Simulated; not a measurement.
## CrCuSe2: which magnetic order is lowest

A self-consistent run ends on one state, which hangs on the start. Several orders of CrCuSe2 are therefore started and their energies compared.

Program: an electronic-structure code. Level of theory: LDA with U = 3.5 eV on Cr d and U = 6 eV on Cu d; plane-wave spin-polarised DFT, collinear, default PAW files, self-consistent single point. Results are calculated unless marked as measured.

Report form: the programs' logs are mostly left out.

### 1. The starting structure

The structure is trigonal, space group R3m (No. 160). Conventional cell: a = 3.676 Å, b = 3.676 Å, c = 19.370 Å, α = 90.00°, β = 90.00°, γ = 120.00°. Nearest to Cr lie 6 Se at 2.54 Å. Nearest to Cu lie 4 Se at 2.27 to 2.54 Å. Nearest to Se lie 1 Cu at 2.27 Å and 3 Cr at 2.54 Å. Nearest to Se lie 3 Cu at 2.54 Å and 3 Cr at 2.54 Å. Farther neighbours and most contacts between anions are not listed.

### 2. Run 1 (ferro ++)

The first start has every moment pointing the same way.

input.yaml

```yaml
crystal:
  lattice:
    - [1.838, 1.0611697948, 6.4566666667]
    - [-1.838, 1.0611697948, 6.4566666667]
    - [0.0, -2.1223395895, 6.4566666667]
  atoms:
    - { symbol: Cr, position: [0.0, 0.0, 0.0], spin: 3.0 }
    - { symbol: Cu, position: [0.144, 0.144, 0.144], spin: 1.0 }
    - { symbol: Se, position: [0.261, 0.261, 0.261] }
    - { symbol: Se, position: [0.739, 0.739, 0.739] }
magnetization:
  spin_polarized: true
kpoints:
  mp_grid: { grid: [8, 8, 8] }
hamiltonian:
  xc: lda
  hubbard:
    sites:
      - { species: Cr, l: d, u_eff: 3.5 }
      - { species: Cu, l: d, u_eff: 6.0 }
scf:
  occupations: { method: fermi_dirac, width: 0.05 }
checkpoint:
  write: ground.run
  compress: false
  write_wavefunctions: false
  write_every: 100000
output:
  write_density: true
  write_potential: true
  elf: true
  volumetric_format: npy
```

The run is started by

```console
$ dft run input.yaml --threads 2 --pin off --max-ram 5120MiB --backend cpu --events-out ev --progress --plain --runs-dir out
```

Run time: 32 s. Hardware: 2 threads of Arm Neoverse V2, shared host; peak memory 0.62 GiB; 62 s of CPU time.

Site moment by atom:

| atom | site moment (μB) |
| --- | --- |
| Cr1 | 3.15 |
| Cu2 | -0.03 |
| Se3 | -0.17 |
| Se4 | -0.13 |

The run ends ferromagnetic, with moments up to 3.15 μB; some typed moments fell under 0.15 μB.

Spin density in the ac plane of the conventional cell at fractional y = 0.000, with atoms of Cr and Cu and Se within 0.2 Å of it.

Values in e/Å³, 24 rows by 14 columns, each cell a mean:
```
 2.0  1.3  0.5  0.2  0.1  0.0  0.0  0.0  0.0  0.0  0.1  0.3  0.7  1.6
 0.1  0.1  0.0  0.0  0.0  0.0  0.0  0.0  0.0  0.0  0.0  0.0  0.0  0.1
 0.0  0.0  0.0  0.0  0.0  0.0  0.0  0.0  0.0  0.0  0.0  0.0  0.0  0.0
-0.1  0.0  0.0  0.0  0.0  0.0  0.0  0.0  0.0  0.0  0.0  0.0  0.0  0.0
 0.0  0.0  0.0  0.0  0.0  0.0  0.0  0.0  0.0  0.0  0.0  0.0  0.0  0.0
 0.0  0.0  0.0  0.0  0.0  0.0  0.0  0.0  0.0  0.0  0.0  0.0  0.0  0.0
 0.0  0.0 -0.1  0.0  0.0  0.0  0.0  0.0  0.0  0.0  0.0 -0.1  0.0  0.0
 0.0  0.0  0.0  0.0  0.0  0.1  0.1  0.1  0.1  0.1  0.0  0.0  0.0  0.0
 0.0  0.0  0.0  0.0  0.0  0.0  0.1  0.1  0.1  0.0  0.0  0.0  0.0  0.0
 0.0  0.0  0.0  0.0  0.0  0.0  0.0  0.0  0.0  0.0  0.0  0.0  0.0  0.0
 0.0  0.0  0.0  0.0  0.0  0.0  0.0  0.0  0.0  0.0  0.0  0.0  0.0  0.0
 0.0  0.0  0.0  0.0  0.0  0.0  0.0  0.0  0.0  0.0  0.0  0.0  0.0  0.0
 0.0  0.0  0.0  0.0  0.0  0.0  0.0  0.0  0.0  0.0  0.0  0.0  0.0  0.0
 0.0  0.0  0.0  0.0  0.0  0.0  0.0  0.0  0.0  0.0  0.0  0.0  0.0  0.0
 0.0  0.0  0.0  0.0  0.0  0.0  0.0  0.0  0.0  0.0  0.0  0.0  0.0  0.0
 0.0  0.0  0.0  0.0  0.0  0.1  0.1  0.1  0.1  0.0  0.0  0.0  0.0  0.0
 0.0  0.0  0.0  0.0  0.0  0.1  0.1  0.1  0.1  0.0  0.0  0.0  0.0  0.0
 0.0  0.0  0.0  0.0  0.0  0.0  0.0  0.0  0.0  0.0  0.0  0.0  0.0  0.0
 0.0  0.0  0.0  0.0  0.0  0.0  0.0  0.0  0.0  0.0  0.0  0.0  0.0  0.0
 0.0  0.0  0.0  0.0  0.0  0.0  0.0  0.0  0.0  0.0  0.0  0.0  0.0  0.0
 0.0  0.0  0.0  0.0  0.0  0.0  0.0  0.0  0.0  0.0  0.0  0.0  0.0  0.0
 0.0  0.0  0.0  0.0  0.0  0.0  0.0  0.0  0.0  0.0  0.0  0.0  0.0  0.0
 0.2  0.1  0.1  0.0  0.0  0.0  0.0  0.0  0.0  0.0  0.0  0.0  0.1  0.1
 2.9  1.9  0.7  0.2  0.1  0.0  0.0  0.0  0.0  0.0  0.1  0.4  1.1  2.3
```
Columns run along a (3.7 Å), rows up along c (19.4 Å), edges of the conventional cell, whose origin can differ from the input's. Atoms in or near the plane, at fractional coordinates: Cr at (0.00, 0.00), Cu at (0.00, 0.86), Se at (0.00, 0.74), Se at (0.00, 0.26).

Valence density in the ac plane of the conventional cell at fractional y = 0.000, with atoms of Cr and Cu and Se within 0.2 Å of it. It is the smooth field of the valence electrons, not physical close to the nuclei.

Ten steps, logarithmic in the rise over the least value, from '_' (0 e/Å³) to '@' (40 e/Å³), each cell a mean:
```
**++--..____________..::==**
..______............________
**==::..____________....--++
@@%%++::____________..--**@@
--::..________________..::::
##++--....__________..::==**
%%##==::..________....::++##
........______________......
__________........__________
__________..........________
__________........__________
____________________________
____________________________
____________......__________
__________..........________
____________......__________
::::....____________....::::
@@##==::..________....--++%%
++==::....__________....--==
____________________________
____________________________
______________..____________
....____............____....
##**==::..__________..::++##
```
Columns run along a (3.7 Å), rows up along c (19.4 Å), edges of the conventional cell, whose origin can differ from the input's. Atoms in or near the plane, at fractional coordinates: Cr at (0.00, 0.00), Cu at (0.00, 0.86), Se at (0.00, 0.74), Se at (0.00, 0.26).

ELF in the ac plane of the conventional cell at fractional y = 0.000, with atoms of Cr and Cu and Se within 0.2 Å of it. It is the smooth field of the valence electrons, not physical close to the nuclei.

Values, 24 rows by 14 columns, each cell a mean:
```
0.68 0.59 0.38 0.22 0.24 0.34 0.39 0.40 0.38 0.31 0.23 0.27 0.47 0.63
0.18 0.18 0.21 0.33 0.50 0.61 0.65 0.65 0.64 0.58 0.44 0.28 0.19 0.18
0.30 0.25 0.19 0.19 0.27 0.40 0.50 0.52 0.47 0.36 0.24 0.18 0.20 0.26
0.68 0.50 0.27 0.18 0.15 0.14 0.14 0.15 0.14 0.15 0.16 0.20 0.34 0.58
0.35 0.35 0.33 0.30 0.24 0.14 0.06 0.04 0.08 0.18 0.27 0.31 0.34 0.35
0.57 0.64 0.72 0.71 0.60 0.36 0.15 0.09 0.21 0.47 0.65 0.73 0.70 0.61
0.36 0.50 0.71 0.77 0.70 0.47 0.24 0.16 0.30 0.58 0.74 0.77 0.64 0.44
0.55 0.55 0.53 0.46 0.32 0.19 0.15 0.14 0.16 0.24 0.37 0.49 0.54 0.55
0.09 0.10 0.13 0.18 0.26 0.33 0.36 0.36 0.35 0.30 0.23 0.16 0.11 0.10
0.03 0.05 0.14 0.30 0.49 0.63 0.69 0.71 0.68 0.59 0.42 0.23 0.09 0.04
0.03 0.05 0.11 0.20 0.30 0.37 0.39 0.40 0.38 0.34 0.26 0.16 0.08 0.04
0.03 0.04 0.07 0.11 0.14 0.15 0.15 0.15 0.15 0.14 0.13 0.10 0.06 0.04
0.02 0.03 0.06 0.11 0.17 0.22 0.25 0.25 0.24 0.20 0.15 0.09 0.05 0.03
0.02 0.04 0.11 0.25 0.44 0.57 0.63 0.65 0.61 0.52 0.37 0.20 0.08 0.03
0.04 0.06 0.15 0.34 0.54 0.68 0.74 0.75 0.72 0.63 0.47 0.27 0.11 0.05
0.17 0.17 0.17 0.18 0.22 0.27 0.29 0.30 0.28 0.25 0.21 0.17 0.16 0.17
0.66 0.66 0.64 0.55 0.39 0.23 0.16 0.14 0.17 0.28 0.46 0.60 0.66 0.66
0.30 0.46 0.69 0.75 0.67 0.42 0.22 0.16 0.27 0.53 0.71 0.76 0.61 0.39
0.67 0.71 0.72 0.63 0.44 0.25 0.16 0.14 0.18 0.32 0.52 0.68 0.72 0.69
0.40 0.37 0.29 0.20 0.15 0.15 0.16 0.16 0.15 0.15 0.17 0.23 0.32 0.38
0.03 0.04 0.06 0.10 0.16 0.22 0.25 0.26 0.25 0.20 0.14 0.08 0.05 0.04
0.06 0.08 0.16 0.29 0.44 0.56 0.60 0.62 0.60 0.53 0.39 0.23 0.11 0.07
0.20 0.19 0.22 0.37 0.55 0.65 0.68 0.68 0.68 0.63 0.49 0.30 0.19 0.19
0.80 0.71 0.48 0.27 0.22 0.29 0.32 0.32 0.31 0.26 0.20 0.31 0.58 0.75
```
Columns run along a (3.7 Å), rows up along c (19.4 Å), edges of the conventional cell, whose origin can differ from the input's. Atoms in or near the plane, at fractional coordinates: Cr at (0.00, 0.00), Cu at (0.00, 0.86), Se at (0.00, 0.74), Se at (0.00, 0.26).

### 3. Run 2 (antiferro q=(1/2,1/2,1/2) +−−+)

Wavevectors q are in fractions of the reciprocal vectors of the first cell as typed.

Opposed moments come next; the k mesh has the same density, so that energies compare.

To compare like with like, the orbital state of the lowest run so far is carried over.

The cell is doubled to 8 atoms to hold this order.

input.yaml

```yaml
crystal:
  lattice:
    - [3.676, 2.1223395896, 12.9133333334]
    - [0.0, 2.1223395896, 12.9133333334]
    - [1.838, -1.0611697947, 12.9133333334]
  atoms:
    - { symbol: Cr, position: [0.0, 0.0, 0.0], spin: 3.0 }
    - { symbol: Cr, position: [0.5, 0.0, 0.0], spin: -3.0 }
    - { symbol: Cu, position: [0.928, 0.144, 0.144], spin: -1.0 }
    - { symbol: Cu, position: [0.428, 0.144, 0.144], spin: 1.0 }
    - { symbol: Se, position: [0.8695, 0.261, 0.261] }
    - { symbol: Se, position: [0.3695, 0.261, 0.261] }
    - { symbol: Se, position: [0.6305, 0.739, 0.739] }
    - { symbol: Se, position: [0.1305, 0.739, 0.739] }
magnetization:
  spin_polarized: true
kpoints:
  mp_grid: { grid: [4, 8, 8] }
hamiltonian:
  xc: lda
  hubbard:
    occupation_matrices:
      a0_more:
        matrix:
          - [0.9844, 0.0, 0.0, 0.0, 0.0]
          - [0.0, 0.7137, 0.0, 0.0, 0.1799]
          - [0.0, 0.0, 0.7137, 0.1799, 0.0]
          - [0.0, 0.0, 0.1799, 0.8689, 0.0]
          - [0.0, 0.1799, 0.0, 0.0, 0.8689]
      a0_less:
        matrix:
          - [0.0659, 0.0, 0.0, 0.0, 0.0]
          - [0.0, 0.1779, 0.0, 0.0, -0.0815]
          - [0.0, 0.0, 0.1779, -0.0815, 0.0]
          - [0.0, 0.0, -0.0815, 0.1145, 0.0]
          - [0.0, -0.0815, 0.0, 0.0, 0.1145]
      a1_more:
        matrix:
          - [0.981, 0.0, 0.0, 0.0, 0.0]
          - [0.0, 0.9922, 0.0, 0.0, -0.0021]
          - [0.0, 0.0, 0.9922, -0.0021, 0.0]
          - [0.0, 0.0, -0.0021, 0.9949, 0.0]
          - [0.0, -0.0021, 0.0, 0.0, 0.9949]
      a1_less:
        matrix:
          - [0.9823, 0.0, 0.0, 0.0, 0.0]
          - [0.0, 0.9845, 0.0, 0.0, -0.0044]
          - [0.0, 0.0, 0.9845, -0.0044, 0.0]
          - [0.0, 0.0, -0.0044, 0.9916, 0.0]
          - [0.0, -0.0044, 0.0, 0.0, 0.9916]
    sites:
      - { site: 0, l: d, u_eff: 3.5, starting_ns: [{ spin: up, occupation_matrix: a0_more }, { spin: down, occupation_matrix: a0_less }] }
      - { site: 1, l: d, u_eff: 3.5, starting_ns: [{ spin: up, occupation_matrix: a0_less }, { spin: down, occupation_matrix: a0_more }] }
      - { site: 2, l: d, u_eff: 6.0, starting_ns: [{ spin: up, occupation_matrix: a1_less }, { spin: down, occupation_matrix: a1_more }] }
      - { site: 3, l: d, u_eff: 6.0, starting_ns: [{ spin: up, occupation_matrix: a1_more }, { spin: down, occupation_matrix: a1_less }] }
scf:
  occupations: { method: fermi_dirac, width: 0.05 }
  lower_state_search: "off"
checkpoint:
  write: ground.run
  compress: false
  write_wavefunctions: false
  write_every: 100000
```

Elapsed: 36 s, on 2 threads; peak memory 1.2 GiB.

Site moment by atom:

| atom | site moment (μB) |
| --- | --- |
| Cr1 | 3.15 |
| Cr2 | -3.15 |
| Cu3 | 0.00 |
| Cu4 | 0.00 |
| Se5 | 0.16 |
| Se6 | -0.16 |
| Se7 | -0.11 |
| Se8 | 0.11 |

The run ends antiferromagnetic, with moments up to 3.15 μB; some typed moments fell under 0.15 μB, 0.898 meV an atom below the first run in free energy.

### 4. Run 3 (antiferro q=(0,0,1/2) +−−+)

The density is converged from the given moments; the state reached depends on that start.

To compare like with like, the orbital state of the lowest run so far is carried over.

The cell is doubled to 8 atoms to hold this order.

This run holds the same structure in another cell (a 13.593 → 6.797 Å, b 13.087 → 6.797 Å, c 13.087 → 13.593 Å, α 16.1 → 31.4°, β 15.7 → 31.4°, γ 15.7 → 31.4°).

input.yaml

```yaml
crystal:
  lattice:
    - [1.838, 1.0611697948, 6.4566666667]
    - [-1.838, 1.0611697948, 6.4566666667]
    - [0.0, -4.244679179, 12.9133333334]
  atoms:
    - { symbol: Cr, position: [0.0, 0.0, 0.0], spin: 3.0 }
    - { symbol: Cr, position: [0.0, 0.0, 0.5], spin: -3.0 }
    - { symbol: Cu, position: [0.144, 0.144, 0.072], spin: -1.0 }
    - { symbol: Cu, position: [0.144, 0.144, 0.572], spin: 1.0 }
    - { symbol: Se, position: [0.261, 0.261, 0.1305] }
    - { symbol: Se, position: [0.261, 0.261, 0.6305] }
    - { symbol: Se, position: [0.739, 0.739, 0.3695] }
    - { symbol: Se, position: [0.739, 0.739, 0.8695] }
magnetization:
  spin_polarized: true
kpoints:
  mp_grid: { grid: [8, 8, 4] }
hamiltonian:
  xc: lda
  hubbard:
    occupation_matrices:
      a0_more:
        matrix:
          - [0.9852, 0.0, 0.0, 0.0, 0.0]
          - [0.0, 0.7127, 0.0, 0.0, 0.1811]
          - [0.0, 0.0, 0.7127, 0.1811, 0.0]
          - [0.0, 0.0, 0.1811, 0.869, 0.0]
          - [0.0, 0.1811, 0.0, 0.0, 0.869]
      a0_less:
        matrix:
          - [0.0662, 0.0, 0.0, 0.0, 0.0]
          - [0.0, 0.1766, 0.0, 0.0, -0.0806]
          - [0.0, 0.0, 0.1766, -0.0806, 0.0]
          - [0.0, 0.0, -0.0806, 0.1138, 0.0]
          - [0.0, -0.0806, 0.0, 0.0, 0.1138]
      a1_more:
        matrix:
          - [0.9836, 0.0, 0.0, 0.0, 0.0]
          - [0.0, 0.9892, 0.0, 0.0, -0.0035]
          - [0.0, 0.0, 0.9892, -0.0035, 0.0]
          - [0.0, 0.0, -0.0035, 0.9921, 0.0]
          - [0.0, -0.0035, 0.0, 0.0, 0.9921]
      a1_less:
        matrix:
          - [0.9794, 0.0, 0.0, 0.0, 0.0]
          - [0.0, 0.9876, 0.0, 0.0, -0.0028]
          - [0.0, 0.0, 0.9876, -0.0028, 0.0]
          - [0.0, 0.0, -0.0028, 0.9947, 0.0]
          - [0.0, -0.0028, 0.0, 0.0, 0.9947]
    sites:
      - { site: 0, l: d, u_eff: 3.5, starting_ns: [{ spin: up, occupation_matrix: a0_more }, { spin: down, occupation_matrix: a0_less }] }
      - { site: 1, l: d, u_eff: 3.5, starting_ns: [{ spin: up, occupation_matrix: a0_less }, { spin: down, occupation_matrix: a0_more }] }
      - { site: 2, l: d, u_eff: 6.0, starting_ns: [{ spin: up, occupation_matrix: a1_less }, { spin: down, occupation_matrix: a1_more }] }
      - { site: 3, l: d, u_eff: 6.0, starting_ns: [{ spin: up, occupation_matrix: a1_more }, { spin: down, occupation_matrix: a1_less }] }
scf:
  occupations: { method: fermi_dirac, width: 0.05 }
  lower_state_search: "off"
checkpoint:
  write: ground.run
  compress: false
  write_wavefunctions: false
  write_every: 100000
```

It took 69 s on 2 threads; peak memory 1.6 GiB.

Site moment by atom:

| atom | site moment (μB) |
| --- | --- |
| Cr1 | 3.10 |
| Cr2 | -3.10 |
| Cu3 | 0.00 |
| Cu4 | 0.00 |
| Se5 | -0.05 |
| Se6 | 0.05 |
| Se7 | 0.04 |
| Se8 | -0.04 |

The run ends antiferromagnetic, with moments up to 3.10 μB; some typed moments fell under 0.15 μB, 11.0 meV an atom above the first run in free energy.

### 5. Start 4: antiferro q=(0,1/2,1/2) +−−+

To compare like with like, the orbital state of the lowest run so far is carried over.

The cell is doubled to 8 atoms to hold this order.

This run holds the same structure in another cell (b 6.797 → 13.593 Å, c 13.593 → 13.087 Å, α 31.4 → 15.7°, β 31.4 → 27.5°).

Edit input.yaml of step 4 so:

```diff
@@ -3,13 +3,13 @@
     - [1.838, 1.0611697948, 6.4566666667]
-    - [-1.838, 1.0611697948, 6.4566666667]
-    - [0.0, -4.244679179, 12.9133333334]
+    - [-3.676, 2.1223395896, 12.9133333334]
+    - [-1.838, -1.0611697947, 12.9133333334]
   atoms:
     - { symbol: Cr, position: [0.0, 0.0, 0.0], spin: 3.0 }
-    - { symbol: Cr, position: [0.0, 0.0, 0.5], spin: -3.0 }
-    - { symbol: Cu, position: [0.144, 0.144, 0.072], spin: -1.0 }
-    - { symbol: Cu, position: [0.144, 0.144, 0.572], spin: 1.0 }
-    - { symbol: Se, position: [0.261, 0.261, 0.1305] }
-    - { symbol: Se, position: [0.261, 0.261, 0.6305] }
-    - { symbol: Se, position: [0.739, 0.739, 0.3695] }
-    - { symbol: Se, position: [0.739, 0.739, 0.8695] }
+    - { symbol: Cr, position: [0.0, 0.5, 0.0], spin: -3.0 }
+    - { symbol: Cu, position: [0.144, 0.0, 0.144], spin: -1.0 }
+    - { symbol: Cu, position: [0.144, 0.5, 0.144], spin: 1.0 }
+    - { symbol: Se, position: [0.261, 0.0, 0.261] }
+    - { symbol: Se, position: [0.261, 0.5, 0.261] }
+    - { symbol: Se, position: [0.739, 0.0, 0.739] }
+    - { symbol: Se, position: [0.739, 0.5, 0.739] }
 magnetization:
@@ -17,3 +17,3 @@
 kpoints:
-  mp_grid: { grid: [8, 8, 4] }
+  mp_grid: { grid: [8, 4, 8] }
 hamiltonian:
```

Run time: 80 s. Hardware: 2 threads; peak memory 1.8 GiB.

The run ends antiferromagnetic, with moments up to 3.10 μB; some typed moments fell under 0.15 μB, 13.0 meV an atom above the first run in free energy.

### 6. Order 5, typed as antiferro q=(1/2,1/2,1/2) +−+−

To compare like with like, the orbital state of the lowest run so far is carried over.

The cell is doubled to 8 atoms to hold this order.

input.yaml

```yaml
crystal:
  lattice:
    - [3.676, 2.1223395896, 12.9133333334]
    - [0.0, 2.1223395896, 12.9133333334]
    - [1.838, -1.0611697947, 12.9133333334]
  atoms:
    - { symbol: Cr, position: [0.0, 0.0, 0.0], spin: 3.0 }
    - { symbol: Cr, position: [0.5, 0.0, 0.0], spin: -3.0 }
    - { symbol: Cu, position: [0.928, 0.144, 0.144], spin: 1.0 }
    - { symbol: Cu, position: [0.428, 0.144, 0.144], spin: -1.0 }
    - { symbol: Se, position: [0.8695, 0.261, 0.261] }
    - { symbol: Se, position: [0.3695, 0.261, 0.261] }
    - { symbol: Se, position: [0.6305, 0.739, 0.739] }
    - { symbol: Se, position: [0.1305, 0.739, 0.739] }
magnetization:
  spin_polarized: true
kpoints:
  mp_grid: { grid: [4, 8, 8] }
hamiltonian:
  xc: lda
  hubbard:
    occupation_matrices:
      a0_more:
        matrix:
          - [0.9852, 0.0, 0.0, 0.0, 0.0]
          - [0.0, 0.7127, 0.0, 0.0, 0.1811]
          - [0.0, 0.0, 0.7127, 0.1811, 0.0]
          - [0.0, 0.0, 0.1811, 0.869, 0.0]
          - [0.0, 0.1811, 0.0, 0.0, 0.869]
      a0_less:
        matrix:
          - [0.0662, 0.0, 0.0, 0.0, 0.0]
          - [0.0, 0.1766, 0.0, 0.0, -0.0806]
          - [0.0, 0.0, 0.1766, -0.0806, 0.0]
          - [0.0, 0.0, -0.0806, 0.1138, 0.0]
          - [0.0, -0.0806, 0.0, 0.0, 0.1138]
      a1_more:
        matrix:
          - [0.9836, 0.0, 0.0, 0.0, 0.0]
          - [0.0, 0.9892, 0.0, 0.0, -0.0035]
          - [0.0, 0.0, 0.9892, -0.0035, 0.0]
          - [0.0, 0.0, -0.0035, 0.9921, 0.0]
          - [0.0, -0.0035, 0.0, 0.0, 0.9921]
      a1_less:
        matrix:
          - [0.9794, 0.0, 0.0, 0.0, 0.0]
          - [0.0, 0.9876, 0.0, 0.0, -0.0028]
          - [0.0, 0.0, 0.9876, -0.0028, 0.0]
          - [0.0, 0.0, -0.0028, 0.9947, 0.0]
          - [0.0, -0.0028, 0.0, 0.0, 0.9947]
    sites:
      - { site: 0, l: d, u_eff: 3.5, starting_ns: [{ spin: up, occupation_matrix: a0_more }, { spin: down, occupation_matrix: a0_less }] }
      - { site: 1, l: d, u_eff: 3.5, starting_ns: [{ spin: up, occupation_matrix: a0_less }, { spin: down, occupation_matrix: a0_more }] }
      - { site: 2, l: d, u_eff: 6.0, starting_ns: [{ spin: up, occupation_matrix: a1_more }, { spin: down, occupation_matrix: a1_less }] }
      - { site: 3, l: d, u_eff: 6.0, starting_ns: [{ spin: up, occupation_matrix: a1_less }, { spin: down, occupation_matrix: a1_more }] }
scf:
  occupations: { method: fermi_dirac, width: 0.05 }
  lower_state_search: "off"
checkpoint:
  write: ground.run
  compress: false
  write_wavefunctions: false
  write_every: 100000
```

Elapsed: 34 s, on 2 threads; peak memory 1.2 GiB.

The run ends antiferromagnetic, with moments up to 3.15 μB; some typed moments fell under 0.15 μB, 0.898 meV an atom below the first run in free energy.

(Continued in part 2 of 2.)

[Logs and program files are shortened in this print: banners, set-up blocks, solver, clock and traceback lines can be left out without a mark of their own.]

[Logs are printed without paths, hosts, clocks, repeated set-up lines and the standing remarks that a program may print on its own settings, such as how far it seeks lower states.]

[Hosts, paths, dates, database ids (printed as entryN), source tags and the programs' standing remarks are cut or masked in the printed files.]

[Where a cell is said to come from a database of computed structures, the database is the Materials Project.]
